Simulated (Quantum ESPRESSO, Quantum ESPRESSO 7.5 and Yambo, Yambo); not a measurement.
# InP (F-43m): Bethe-Salpeter spectra with Yambo

Wanted: excitons and ε₂ of InP (F-43m), with cost.

Program: Quantum ESPRESSO 7.5 and Yambo 5.3.0. Level of theory: PBE and many-body steps on it, plane waves. Results are calculated unless marked as measured.

Report form: the programs' logs are mostly left out.

## (1) Starting point

The structure is cubic, space group F-43m (No. 216). The conventional cell has a = 5.869 Å, b = 5.869 Å, c = 5.869 Å, α = 90.00°, β = 90.00°, γ = 90.00°. Nearest to In lie 4 P at 2.54 Å. Nearest to P lie 4 In at 2.54 Å. Farther neighbours are not listed.

The cell and positions come from the Crystallography Open Database and are kept as given unless a step says otherwise.

## (2) Empty states on the mesh, 4×4×4 mesh, 223 bands

This step: Quantum ESPRESSO 7.5; DFT, PBE, plane waves, norm-conserving pseudopotentials.

The sums over transitions need many empty states on a uniform mesh; this step solves for them.

Contents of pw.in:

```
&control
  calculation = 'nscf'
  prefix = 'x'
  outdir = 'o'
  pseudo_dir = 'pseudo'
/
&system
  ibrav = 0
  nat = 2
  ntyp = 2
  ecutwfc = 80.0
  nbnd = 223
  force_symmorphic = .true.
/
&electrons
  conv_thr = 1e-9
  electron_maxstep = 80
  diago_full_acc = .true.
  diago_thr_init = 5e-6
/
ATOMIC_SPECIES
  In 114.82 In.upf
  P 30.974 P.upf
CELL_PARAMETERS angstrom
  -0.0000000000 2.9343500000 2.9343500000
  2.9343500000 -0.0000000000 2.9343500000
  2.9343500000 2.9343500000 -0.0000000000
ATOMIC_POSITIONS crystal
  In 0.0000000000 0.0000000000 0.0000000000
  P 0.2500000000 0.2500000000 0.2500000000
K_POINTS automatic
  4 4 4 0 0 0
```

Started as:

```bash
> OMP_NUM_THREADS=1 mpirun -n 8 pw.x -nk 4 -in pw.in > pw.out
```

It took 6.8 s on 8 MPI ranks of Intel Xeon 6975P-C (Granite Rapids), shared host; peak memory 0.79 GiB; 52 s of CPU time.

Numbers from this step:

```
gap                                                           : 0.6864 eV
k of the valence top                                          : 0, 0, 0
k of the conduction bottom                                    : 0, 0, 0
least direct gap                                              : 0.6864 eV
k points computed                                             : 8
lowest point of the top converged band, above the valence top : 139.4918 eV
```

On this mesh the gap is 0.686 eV.

The density comes from a self-consistent run that is not shown.

## (3) Conversion and set-up

This step: Yambo 5.3.0; conversion and set-up on PBE, plane waves, norm-conserving pseudopotentials.

The states are converted to the many-body program's format and the q mesh is built.

Started as:

```bash
> (cd o/x.save; p2y > p2y.log; mv SAVE ../..); yambo > setup.log
```

## (4) Screening and self-energy, 4×4×4 mesh, 223 bands, screening to 210.9 eV

G0W0 replaces the xc potential by the self-energy, built once from these orbitals. Only a window of levels is corrected, while the sums run over the empty bands that the input names.

This step: G0W0 on PBE, plane waves, norm-conserving pseudopotentials.

Contents of gw1.in:

```
HF_and_locXC
gw0
dyson
ppa
em1d
rim_cut
RandQpts= 1000000
RandGvec= 1 RL
EXXRLvcs= 80 Ry
VXCRLvcs= 320 Ry
Chimod= "HARTREE"
% BndsRnXp
 1 | 223 |
%
NGsBlkXp= 15.5 Ry
% LongDrXp
 1 | 1 | 1 |
%
% GbndRnge
 1 | 223 |
%
DysSolver= "n"
ExtendOut
PPAPntXp= 27.21138 eV
% QPkrange
 1 | 1 | 12 | 15 |
%
```

Started as:

```bash
> OMP_NUM_THREADS=1 mpirun -n 8 yambo -F gw1.in -J gw1 -C gw1 > gw1.log
```

This step gave:

```
G0W0 gap on the points computed              : 1.383 eV
starting gap on the mesh                     : 0.6864 eV
k of the valence top                         : 0, 0, 0
k of the conduction bottom                   : 0, 0, 0
least direct G0W0 gap on the computed points : 1.383 eV
```

The gap on the mesh goes from 0.69 eV to 1.38 eV, a correction of +0.70 eV.

The gap opens by 0.696 eV; the next steps shift the empty bands rigidly by 0.696 eV.

## (5) Excitons

Optical absorption needs the electron-hole interaction, solved here in a basis of vertical transitions on the mesh.

This step: Bethe-Salpeter equation on PBE with a scissors shift, plane waves, norm-conserving pseudopotentials.

Contents of bse3.in:

```
optics
bss
bse
em1s
dipoles
rim_cut
RandQpts= 1000000
RandGvec= 1 RL
Chimod= "HARTREE"
BSKmod= "SEX"
BSEmod= "resonant"
BSSmod= "d"
BSENGexx= 30 Ry
BSENGBlk= 6 Ry
% BSEQptR
 1 | 1 |
%
% BSEBands
 11 | 20 |
%
% BEnRange
 0 | 6 | eV
%
% BDmRange
 0.1 | 0.1 | eV
%
BEnSteps= 121
% BLongDir
 1 | 0 | 0 |
%
% BndsRnXs
 1 | 110 |
%
NGsBlkXs= 6 Ry
% LongDrXs
 1 | 1 | 1 |
%
% KfnQP_E
 0.696 | 1.0 | 1.0 |
%
WRbsWF
```

Started as:

```bash
> OMP_NUM_THREADS=1 mpirun -n 8 yambo -F bse3.in -J bse3 -C bse3 > bse3.log
```

Numbers from this step:

| Quantity | Value |
| --- | --- |
| transitions in the window | 1344 |
| direct gap of the transition levels | 1.382 eV |
| lowest state | 1.338 eV |
| first strong exciton (over a fiftieth of the strongest listed) | 1.338 eV |
| binding of the lowest state below the direct gap | 0.04409 eV |
| Coulomb term of one mesh cell | 0.06381 eV |

The binding is 0.69 times the screened Coulomb term of one mesh cell (0.06 eV), so it is not shown settled.

The lowest state lies at 1.338 eV, 0.044 eV under the direct gap.

Lines within 3 meV are set at the lowest of them, and the highest group, which the list may cut short, is left out. Exciton lines, with heights relative to the strongest:

| position (eV) | lines merged | strength, relative |
| --- | --- | --- |
| 1.338 | 3 | 100 |
| 2.899 | 3 | 78 |
| 2.949 | 3 | 0.0 |
| 2.973 | 2 | 0.0 |
| 3.002 | 8 | 0.0 |

The ε₂ has structure finer than the step of the table below, so its rows give means over 0.2 eV, whole bins alone (the curve runs from 0 to 6 eV). Peaks (eV: height): BSE 1.35: 124, 2.90: 98.7, 4.55: 59.1; no electron-hole interaction 1.40: 106, 3.05: 73.5, 4.95: 52.9.

Field along x; broadening 0.1 eV; transition window only. Limits: finite bands, cutoff and mesh; mesh may overstate the screening; no spin-orbit coupling; coarse k mesh; exciton not shown settled in the k mesh. The ε₂ by photon energy; means over each step:

| photon energy (eV) | BSE | no electron-hole interaction |
| --- | --- | --- |
| 0.2 | 1.16 | 0.949 |
| 0.4 | 1.64 | 1.32 |
| 0.6 | 2.55 | 2.00 |
| 0.8 | 4.62 | 3.46 |
| 1.0 | 11.2 | 7.73 |
| 1.2 | 51.2 | 30.3 |
| 1.4 | 86.2 | 83.6 |
| 1.6 | 18.9 | 22.6 |
| 1.8 | 6.87 | 6.93 |
| 2.0 | 4.27 | 3.80 |
| 2.2 | 3.92 | 3.00 |
| 2.4 | 5.34 | 3.29 |
| 2.6 | 12.1 | 5.17 |
| 2.8 | 55.4 | 14.1 |
| 3.0 | 56.6 | 56.5 |
| 3.2 | 15.2 | 40.6 |
| 3.4 | 5.58 | 9.91 |
| 3.6 | 3.40 | 4.34 |
| 3.8 | 2.97 | 3.05 |
| 4.0 | 3.64 | 3.02 |
| 4.2 | 6.92 | 4.24 |
| 4.4 | 27.1 | 10.1 |
| 4.6 | 49.8 | 32.9 |
| 4.8 | 24.3 | 42.4 |
| 5.0 | 14.5 | 44.5 |
| 5.2 | 5.77 | 20.8 |
| 5.4 | 2.94 | 8.89 |
| 5.6 | 2.25 | 4.24 |
| 5.8 | 3.90 | 5.61 |

The program warns that the window of bands cuts a degenerate level, which breaks the symmetry of states and spectrum.

## (6) Triplet (no exchange term)

bse4.in, as its differences from bse3.in of step 5:

```diff
@@ -12,3 +12,3 @@
 BSSmod= "d"
-BSENGexx= 30 Ry
+BSENGexx= 1 RL
 BSENGBlk= 6 Ry
@@ -18,6 +18,6 @@
 % BSEBands
- 11 | 20 |
+ 11 | 18 |
 %
 % BEnRange
- 0 | 6 | eV
+ 0 | 5 | eV
 %
@@ -26,3 +26,3 @@
 %
-BEnSteps= 121
+BEnSteps= 101
 % BLongDir
```

Started as:

```bash
> OMP_NUM_THREADS=1 mpirun -n 8 yambo -F bse4.in -J bse4,bse3_W -C bse4 > bse4.log
```

The lowest triplet lies at 1.312 eV; without spin-orbit coupling triplets are dark, so no spectrum is read.

The program warns that the window of bands cuts a degenerate level, which breaks the symmetry of states and spectrum.

## (7) Beyond Tamm-Dancoff

bse5.in, as its differences from bse4.in of step 6:

```diff
@@ -10,5 +10,5 @@
 BSKmod= "SEX"
-BSEmod= "resonant"
+BSEmod= "coupling"
 BSSmod= "d"
-BSENGexx= 1 RL
+BSENGexx= 30 Ry
 BSENGBlk= 6 Ry
```

Started as:

```bash
> OMP_NUM_THREADS=1 mpirun -n 8 yambo -F bse5.in -J bse5,bse3_W -C bse5 > bse5.log
```

This step gave:

```
transitions in the window                                      : 960
direct gap of the transition levels                            : 1.382 eV
lowest state                                                   : 1.337 eV
first strong exciton (over a fiftieth of the strongest listed) : 1.337 eV
binding of the lowest state below the direct gap               : 0.04563 eV
Coulomb term of one mesh cell                                  : 0.06381 eV
```

The binding is 0.72 times the screened Coulomb term of one mesh cell (0.06 eV), so it is not shown settled.

The lowest state lies at 1.337 eV, 0.046 eV under the direct gap.

The program warns that the window of bands cuts a degenerate level, which breaks the symmetry of states and spectrum.

## (8) Finite momentum (q 2)

Contents of bse6.in:

```
optics
bss
bse
em1s
dipoles
rim_cut
RandQpts= 1000000
RandGvec= 1 RL
Chimod= "HARTREE"
BSKmod= "SEX"
BSEmod= "resonant"
BSSmod= "d"
BSENGexx= 30 Ry
BSENGBlk= 6 Ry
% BSEQptR
 2 | 2 |
%
% BSEBands
 11 | 18 |
%
% BEnRange
 0 | 4 | eV
%
% BDmRange
 0.1 | 0.1 | eV
%
BEnSteps= 81
% BLongDir
 1 | 0 | 0 |
%
% BndsRnXs
 1 | 110 |
%
NGsBlkXs= 6 Ry
% LongDrXs
 1 | 1 | 1 |
%
% KfnQP_E
 0.696 | 1.0 | 1.0 |
%
WRbsWF
```

Started as:

```bash
> OMP_NUM_THREADS=1 mpirun -n 8 yambo -F bse6.in -J bse6,bse3_W -C bse6 > bse6.log
```

This step gave:

```
transitions in the window                                      : 960
lowest state                                                   : 1.891 eV
first strong exciton (over a fiftieth of the strongest listed) : 2.456 eV
```

The lowest state lies at 1.891 eV.

The program warns that the window of bands cuts a degenerate level, which breaks the symmetry of states and spectrum.

## (9) Finite momentum (q 3)

bse7.in, as its differences from bse6.in of step 8:

```diff
@@ -15,3 +15,3 @@
 % BSEQptR
- 2 | 2 |
+ 3 | 3 |
 %
```

Started as:

```bash
> OMP_NUM_THREADS=1 mpirun -n 8 yambo -F bse7.in -J bse7,bse3_W -C bse7 > bse7.log
```

Numbers from this step:

- transitions in the window: 960
- lowest state: 2.126 eV
- first strong exciton (over a fiftieth of the strongest listed): 2.158 eV

The lowest state lies at 2.126 eV.

Longitudinal response along q; broadening 0.1 eV; transition window only; momentum transfer q number 3. Limits: finite bands, cutoff and mesh; mesh may overstate the screening; no spin-orbit coupling; coarse k mesh; exciton not shown settled in the k mesh. ε₂ against photon energy; read off at these points:

| photon energy (eV) | BSE | no electron-hole interaction |
| --- | --- | --- |
| 0.00 | 0.00944 | 0.00933 |
| 0.10 | 0.00971 | 0.0096 |
| 0.20 | 0.0100 | 0.00988 |
| 0.30 | 0.0103 | 0.0102 |
| 0.45 | 0.0108 | 0.0106 |
| 0.55 | 0.0112 | 0.0110 |
| 0.65 | 0.0115 | 0.0114 |
| 0.75 | 0.0119 | 0.0117 |
| 0.85 | 0.0124 | 0.0122 |
| 0.95 | 0.0128 | 0.0126 |
| 1.10 | 0.0136 | 0.0134 |
| 1.20 | 0.0142 | 0.0140 |
| 1.30 | 0.0149 | 0.0147 |
| 1.40 | 0.0157 | 0.0155 |
| 1.50 | 0.0166 | 0.0165 |
| 1.60 | 0.0178 | 0.0178 |
| 1.75 | 0.0206 | 0.0208 |
| 1.85 | 0.0240 | 0.0246 |
| 1.95 | 0.0312 | 0.0323 |
| 2.05 | 0.0511 | 0.0529 |
| 2.15 | 0.0891 | 0.106 |
| 2.25 | 0.0590 | 0.0879 |
| 2.40 | 0.0333 | 0.0386 |
| 2.50 | 0.0301 | 0.0315 |
| 2.60 | 0.0298 | 0.0293 |
| 2.70 | 0.0309 | 0.0291 |
| 2.80 | 0.0329 | 0.0301 |
| 2.90 | 0.0360 | 0.0318 |
| 3.05 | 0.0441 | 0.0365 |
| 3.15 | 0.0550 | 0.0419 |
| 3.25 | 0.0798 | 0.0520 |
| 3.35 | 0.144 | 0.0758 |
| 3.40 | 0.168 | 0.0942 |
| 3.45 | 0.150 | 0.102 |
| 3.55 | 0.121 | 0.0981 |
| 3.70 | 0.221 | 0.189 |
| 3.80 | 0.346 | 0.355 |
| 3.90 | 0.360 | 0.385 |
| 4.00 | 0.224 | 0.256 |

The program warns that the window of bands cuts a degenerate level, which breaks the symmetry of states and spectrum.

## (10) RPA with local fields (no direct term)

Contents of bse8.in:

```
optics
bss
bse
em1s
dipoles
rim_cut
RandQpts= 1000000
RandGvec= 1 RL
Chimod= "HARTREE"
BSKmod= "HARTREE"
BSEmod= "resonant"
BSSmod= "h"
BSENGexx= 30 Ry
BSENGBlk= 6 Ry
% BSEQptR
 1 | 1 |
%
% BSEBands
 11 | 20 |
%
% BEnRange
 0 | 6 | eV
%
% BDmRange
 0.1 | 0.1 | eV
%
BEnSteps= 121
% BLongDir
 1 | 0 | 0 |
%
% BndsRnXs
 1 | 110 |
%
NGsBlkXs= 6 Ry
% LongDrXs
 1 | 1 | 1 |
%
% KfnQP_E
 0.696 | 1.0 | 1.0 |
%
BSHayTrs= -0.02
```

Started as:

```bash
> OMP_NUM_THREADS=1 mpirun -n 8 yambo -F bse8.in -J bse8,bse3_W -C bse8 > bse8.log
```

This step gave:

| Item | Value |
| --- | --- |
| transitions in the window | 1344 |
| direct gap of the transition levels | 1.382 eV |

The program warns that the window of bands cuts a degenerate level, which breaks the symmetry of states and spectrum.

## (11) Window without empty bands

Contents of bse9.in:

```
optics
bss
bse
em1s
dipoles
rim_cut
RandQpts= 1000000
RandGvec= 1 RL
Chimod= "HARTREE"
BSKmod= "SEX"
BSEmod= "resonant"
BSSmod= "d"
BSENGexx= 30 Ry
BSENGBlk= 6 Ry
% BSEQptR
 1 | 1 |
%
% BSEBands
 12 | 13 |
%
% BEnRange
 0 | 4 | eV
%
% BDmRange
 0.1 | 0.1 | eV
%
BEnSteps= 81
% BLongDir
 1 | 0 | 0 |
%
% BndsRnXs
 1 | 110 |
%
NGsBlkXs= 6 Ry
% LongDrXs
 1 | 1 | 1 |
%
% KfnQP_E
 0.696 | 1.0 | 1.0 |
%
WRbsWF
```

Started as:

```bash
> OMP_NUM_THREADS=1 mpirun -n 8 yambo -F bse9.in -J bse9,bse3_W -C bse9 > bse9.log
```

The run stopped with an error.

The program's words: [ERROR] STOP signal received while in[08.01.01] Transition pre-analysis @q1 [ERROR] The whole BSE has zero dimension !

The fault put into this input: window without empty bands.

## (12) Empty states on the mesh, 6×6×6 mesh, 66 bands

This step: Quantum ESPRESSO 7.5; DFT, PBE, plane waves, norm-conserving pseudopotentials.

pw.in: that of step 2 with these lines changed.

```diff
@@ -11,3 +11,3 @@
   ecutwfc = 80.0
-  nbnd = 223
+  nbnd = 66
   force_symmorphic = .true.
@@ -31,2 +31,2 @@
 K_POINTS automatic
-  4 4 4 0 0 0
+  6 6 6 0 0 0
```

Started as:

```bash
> OMP_NUM_THREADS=1 mpirun -n 8 pw.x -nk 4 -in pw.in > pw.out
```

The job ended after 28 s (8 MPI ranks; peak memory 0.51 GiB; 75 s of CPU time).

Numbers from this step:

- gap: 0.6864 eV
- k of the valence top: 0, 0, 0
- k of the conduction bottom: 0, 0, 0
- least direct gap: 0.6864 eV
- k points computed: 16
- lowest point of the top converged band, above the valence top: 47.27 eV

On this mesh the gap is 0.686 eV.

## (13) Conversion and set-up

This step: Yambo 5.3.0; conversion and set-up on PBE, plane waves, norm-conserving pseudopotentials.

Started as:

```bash
> (cd o/x.save; p2y > p2y.log; mv SAVE ../..); yambo > setup.log
```

## (14) k mesh (6×6×6)

This step: Bethe-Salpeter equation on PBE with a scissors shift, plane waves, norm-conserving pseudopotentials.

bse11.in, as its differences from bse9.in of step 11:

```diff
@@ -13,3 +13,3 @@
 BSENGexx= 30 Ry
-BSENGBlk= 6 Ry
+BSENGBlk= 4 Ry
 % BSEQptR
@@ -18,3 +18,3 @@
 % BSEBands
- 12 | 13 |
+ 11 | 18 |
 %
@@ -31,5 +31,5 @@
 % BndsRnXs
- 1 | 110 |
+ 1 | 66 |
 %
-NGsBlkXs= 6 Ry
+NGsBlkXs= 4 Ry
 % LongDrXs
```

Started as:

```bash
> OMP_NUM_THREADS=1 mpirun -n 8 yambo -F bse11.in -J bse11 -C bse11 > bse11.log
```

This step gave:

```yaml
transitions_in_the_window: 3240
direct_gap_of_the_transition_levels: 1.382 eV
lowest_state: 1.307 eV
first_strong_exciton_over_a_fiftieth_of_the_strongest_listed: 1.307 eV
binding_of_the_lowest_state_below_the_direct_gap: 0.07585 eV
coulomb_term_of_one_mesh_cell: 0.09232 eV
```

The binding is 0.82 times the screened Coulomb term of one mesh cell (0.09 eV), so it is not shown settled.

The lowest state lies at 1.307 eV, 0.076 eV under the direct gap.

Field along x; broadening 0.1 eV; transition window only. Limits: finite bands, cutoff and mesh; no spin-orbit coupling; exciton not shown settled in the k mesh. The ε₂ by photon energy; read off at these points:

| photon energy (eV) | BSE | no electron-hole interaction |
| --- | --- | --- |
| 0.00 | 0.347 | 0.278 |
| 0.10 | 0.391 | 0.311 |
| 0.20 | 0.447 | 0.352 |
| 0.30 | 0.519 | 0.403 |
| 0.45 | 0.670 | 0.509 |
| 0.55 | 0.820 | 0.610 |
| 0.65 | 1.04 | 0.752 |
| 0.75 | 1.37 | 0.959 |
| 0.85 | 1.92 | 1.28 |
| 0.95 | 2.93 | 1.83 |
| 1.10 | 7.25 | 3.81 |
| 1.20 | 17.5 | 7.68 |
| 1.30 | 36.9 | 19.4 |
| 1.40 | 20.1 | 31.5 |
| 1.50 | 8.23 | 13.8 |
| 1.60 | 4.37 | 5.99 |
| 1.75 | 2.47 | 2.68 |
| 1.85 | 2.04 | 1.94 |
| 1.95 | 1.89 | 1.60 |
| 2.05 | 1.95 | 1.46 |
| 2.15 | 2.22 | 1.47 |
| 2.25 | 2.81 | 1.62 |
| 2.40 | 5.09 | 2.26 |
| 2.50 | 9.62 | 3.29 |
| 2.60 | 23.0 | 5.79 |
| 2.65 | 32.7 | 8.46 |
| 2.70 | 32.3 | 13.1 |
| 2.80 | 18.0 | 21.6 |
| 2.90 | 19.8 | 13.3 |
| 3.00 | 31.4 | 14.6 |
| 3.05 | 25.3 | 20.2 |
| 3.15 | 11.1 | 26.0 |
| 3.25 | 6.05 | 12.0 |
| 3.35 | 4.41 | 5.97 |
| 3.45 | 4.21 | 4.05 |
| 3.55 | 5.50 | 3.66 |
| 3.70 | 14.0 | 6.03 |
| 3.80 | 10.4 | 11.0 |
| 3.90 | 7.19 | 7.61 |
| 4.00 | 9.07 | 5.34 |

The window of bands is narrower than in the first exciton run, so this row is not like for like with it.

The program warns that the window of bands cuts a degenerate level, which breaks the symmetry of states and spectrum.

## (15) The runs together

| run | mesh | transitions | broadening (eV) | direct gap (eV) | lowest state (eV) | binding (eV) | mesh cell's term (eV) | tallest peak (eV) | height |
| --- | --- | --- | --- | --- | --- | --- | --- | --- | --- |
| excitons | 4×4×4 | 1344 | 0.1 | 1.382 | 1.338 | 0.044 | 0.064 | 1.35 | 124 |
| triplet (no exchange term) | 4×4×4 | 960 | 0.1 | 1.382 | 1.312 | 0.070 | 0.064 | - | - |
| beyond Tamm-Dancoff | 4×4×4 | 960 | 0.1 | 1.382 | 1.337 | 0.046 | 0.064 | 1.35 | 121 |
| finite momentum (q 2) | 4×4×4 | 960 | 0.1 | - | 1.891 | - | - | 3.85 | 4.02 |
| finite momentum (q 3) | 4×4×4 | 960 | 0.1 | - | 2.126 | - | - | - | - |
| RPA with local fields (no direct term) | 4×4×4 | 1344 | 0.1 | 1.382 | - | - | - | 1.40 | 108 |
| k mesh (6×6×6) | 6×6×6 | 3240 | 0.1 | 1.382 | 1.307 | 0.076 | 0.092 | 1.30 | 36.9 |

## (16) Results

- excitons: lowest state 1.338 eV (not settled in the k mesh)
- triplet (no exchange term): lowest state 1.312 eV (not settled in the k mesh)
- beyond Tamm-Dancoff: lowest state 1.337 eV (not settled in the k mesh)
- finite momentum (q 2): lowest state 1.891 eV (not settled in the k mesh)
- finite momentum (q 3): lowest state 2.126 eV (not settled in the k mesh)
- RPA with local fields (no direct term): tallest peak 1.4 eV
- k mesh (6×6×6): lowest state 1.307 eV (not settled in the k mesh)

On the 4×4×4 mesh the lowest exciton lies at 1.338 eV, 0.044 eV below the direct gap; one cell of the mesh carries a screened Coulomb term of 0.06 eV, so this binding is not shown settled. Triplet (no exchange term), against «excitons (4×4×4)»: the lowest state moves by −0.026 eV (keys changed: BSEBands, BSENGexx, BEnRange, BEnSteps and the band window). Triplets are dark. Beyond Tamm-Dancoff, against «excitons (4×4×4)»: the lowest state stays within 0.01 eV (keys changed: BSEBands, BSEmod, BEnRange, BEnSteps and the band window). Finite momentum (q 2), against «excitons (4×4×4)»: the lowest state moves by +0.553 eV (keys changed: BSEBands, BSEQptR, BEnRange, BEnSteps and the band window). Finite momentum (q 3), against «excitons (4×4×4)»: the lowest state moves by +0.788 eV (keys changed: BSEBands, BSEQptR, BEnRange, BEnSteps and the band window). RPA with local fields (no direct term), against «excitons (4×4×4)»: the tallest peak goes from 1.35 eV to 1.40 eV (keys changed: BSKmod, BSSmod and BSHayTrs). k mesh (6×6×6), against «excitons (4×4×4)»: the lowest state moves by −0.032 eV (keys changed: BndsRnXs, NGsBlkXs, BSEBands, BSENGBlk, BEnRange, BEnSteps, the mesh and the band window). A rigid shift treats all transitions alike. In the G0W0 table the openings from the upper filled bands to the empty bands at the same k run from +0.70 to +0.81 eV (median +0.75), where the shift is +0.70 eV, so peaks stand off by such differences. Lines within a few meV of each other can be one level split by numerical noise, or distinct levels. Screening is static and electronic alone, and only transitions inside the band window count. The 4×4×4 mesh is coarse for this cell, which bears on the long-range parts of exchange and screening. The RPA ε∞ on this mesh reaches over 25; with a narrow direct gap a coarse mesh can overstate it, and the correction is then too small. The many-body steps are scalar-relativistic: spin-orbit coupling is not in them.

[Paths, hosts, dates, memory and timing lines, banners, echoed tables and standing remarks are left out of the program output.]

[Logs are printed without paths, hosts, clocks, repeated set-up lines and the standing remarks that a program may print on its own settings, such as how far it seeks lower states.]

[Runs of the session that timed out or met a known fault of the program may be left out.]

[Hosts, paths, dates, database ids (printed as entryN), source tags and the programs' standing remarks are cut or masked in the printed files.]
